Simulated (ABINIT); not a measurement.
Two runs on CsGeCl3 (R3m).

Symmetry: R3m, No. 160, trigonal system. Conventional cell: a = 7.694 Å, b = 7.694 Å, c = 9.535 Å, α = 90.00°, β = 90.00°, γ = 120.00°. Nearest to Cs lie 12 Cl at 3.86 to 3.90 Å. Nearest to Ge lie 3 Cl at 2.37 Å. Nearest to Cl lie 2 Ge at 2.37 to 3.10 Å and 4 Cs at 3.86 to 3.90 Å. Farther neighbours and most contacts between anions are not listed.

```
Cs Ge Cl
1.0
     3.84682    2.22096    3.17830
    -3.84682    2.22096    3.17830
     0.00000   -4.44192    3.17830
Cs Ge Cl
1 1 3
Cartesian
  0.0000 0.0000 9.5197
  0.0000 0.0000 4.9156
  0.0000 -2.0074 6.1725
  -1.7385 1.0037 6.1725
  1.7385 1.0037 6.1725
```

The cell and positions are those that the Materials Project relaxed with its own functionals (PBE, PBE+U or r2SCAN), kept fixed. Spin-orbit coupling is left out unless a run names it.

The first (ABINIT, G0W0 on LDA, norm-conserving files, 2×2×2 mesh, 149 bands, screening to 108.8 eV, Godby-Needs plasmon pole) moved the gap on the mesh from 1.98 eV to 3.62 eV.

Question: What gap does the second give (ABINIT, QSGW on LDA, norm-conserving files, 2×2×2 mesh, 149 bands, screening to 108.8 eV, Godby-Needs plasmon pole, carried to self-consistency)?

4.27 eV, that is +0.65 eV from the first. Updating levels and orbitals weakens the screening, and without vertex terms the gap overshoots.

The 2×2×2 mesh is coarse for this cell, which bears on the long-range parts of exchange and screening.

In the updated screening the q = 0 part is built from Kohn-Sham bands under a rigid shift, the other q from the quasiparticle levels.

Measured cost of this study's runs, whether or not they are used above (ABINIT, LDA, CsGeCl3, 5 atoms, cutoff 56 Ha), all on 4 MPI ranks of Intel Xeon Platinum 8488C (Sapphire Rapids), shared host:

| run | k-mesh | bands | screening cutoff | frequencies | runs | wall time |
| --- | --- | --- | --- | --- | --- | --- |
| SCF | 4×4×4 | – | – | – | 1 | 2.7 min |
| states at fixed density | 2×2×2 | 163 | – | – | 1 | 2.9 min |
| screening | 2×2×2 | 149 | 4 Ha | plasmon pole | 1 | 83 s |
| G0W0 self-energy | 2×2×2 | 149 | 4 Ha | plasmon pole | 1 | 19 s |
| QSGW self-energy, one cycle | 2×2×2 | 149 | 4 Ha | plasmon pole | 7 | 2.2 to 2.5 min each |
| screening, one cycle | 2×2×2 | 149 | 4 Ha | plasmon pole | 12 | 22 to 76 s each |

Each time is that of one step. Some steps read the files of earlier runs, which need not all be listed here.

[Paths, hosts, dates, memory and timing lines, banners, echoed tables and standing remarks are left out of the program output.]

[Logs are printed without paths, hosts, clocks, repeated set-up lines and the standing remarks that a program may print on its own settings, such as how far it seeks lower states.]

[Runs of the session that timed out or met a known fault of the program may be left out.]

[Hosts, paths, dates, database ids (printed as entryN), source tags and the programs' standing remarks are cut or masked in the printed files.]

[G0W0 gaps are taken among the corrected bands and points alone; a level outside them can change the order at an edge.]

[Where the unnamed code stands beside ABINIT at settings called matched, ABINIT's density can come from a denser mesh and the files from another edition; pairs whose starting gaps differed by over 0.03 eV were left out, so agreement reads better than it is.]
